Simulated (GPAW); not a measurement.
Al2O3 (Corundum), treated twice.

Symmetry: R-3c, No. 167, trigonal system. Conventional cell: a = 4.760 Å, b = 4.760 Å, c = 12.996 Å, α = 90.00°, β = 90.00°, γ = 120.00°. Al has 6 O at 1.85 to 1.97 Å nearest. Nearest to O lie 4 Al at 1.85 to 1.97 Å. Farther neighbours and most contacts between anions are not listed.

```xyz
10
Lattice="2.3802 1.3742 4.3319 -2.3802 1.3742 4.3319 0.0000 -2.7485 4.3319" Properties=species:S:1:pos:R:3 pbc="T T T"
Al    0.0000    0.0000    4.5765
Al    0.0000    0.0000    1.9213
Al    0.0000    0.0000    8.4191
Al    0.0000    0.0000   11.0743
O    -0.9203    1.3742    7.5808
O    -0.7300   -1.4841    7.5808
O     1.6503    0.1099    7.5808
O     0.9203   -1.3742    5.4148
O     0.7300    1.4841    5.4148
O    -1.6503   -0.1099    5.4148
```

The cell and positions come from the Crystallography Open Database and are kept as given unless a step says otherwise.

The first (GPAW, G0W0 on PBE, PAW, 4×4×4 mesh, 193 bands, screening to 100 eV, Godby-Needs plasmon pole) moved the gap on the mesh from 6.23 eV to 8.70 eV.

What gap does the second give (GPAW, G0W0 with rALDA vertex on PBE, PAW, 4×4×4 mesh, 89 bands, screening to 60 eV, Godby-Needs plasmon pole)?

8.77 eV, that is +0.07 eV from the first. 

These stock PAW sets were not made for GW.

In the G0W0 with rALDA vertex run levels were corrected at 1 k point alone, so a gap called «on the mesh» is the least over those, and an edge elsewhere would be missed.

Wall times in the study that this comes from, which may hold more runs than are used here (GPAW, PBE, Al2O3, 10 atoms, k-mesh 4×4×4, cutoff 600 eV), all on 8 MPI ranks of Arm Neoverse V2, shared host:

| run | bands | screening cutoff | frequencies | wall time |
| --- | --- | --- | --- | --- |
| states at fixed density | 203 | – | – | 54 s |
| GW | 193 | 100 eV | plasmon pole | 8.8 min |
| GW | 89 | 60 eV | plasmon pole | 2.2 min |

Each time is that of one step. Some steps read the files of earlier runs, which need not all be listed here.

[Paths, hosts, dates, memory and timing lines, banners, echoed tables and standing remarks are left out of the program output.]

[Logs are printed without paths, hosts, clocks, repeated set-up lines and the standing remarks that a program may print on its own settings, such as how far it seeks lower states.]

[Runs of the session that timed out or met a known fault of the program may be left out.]

[Hosts, paths, dates, database ids (printed as entryN), source tags and the programs' standing remarks are cut or masked in the printed files.]
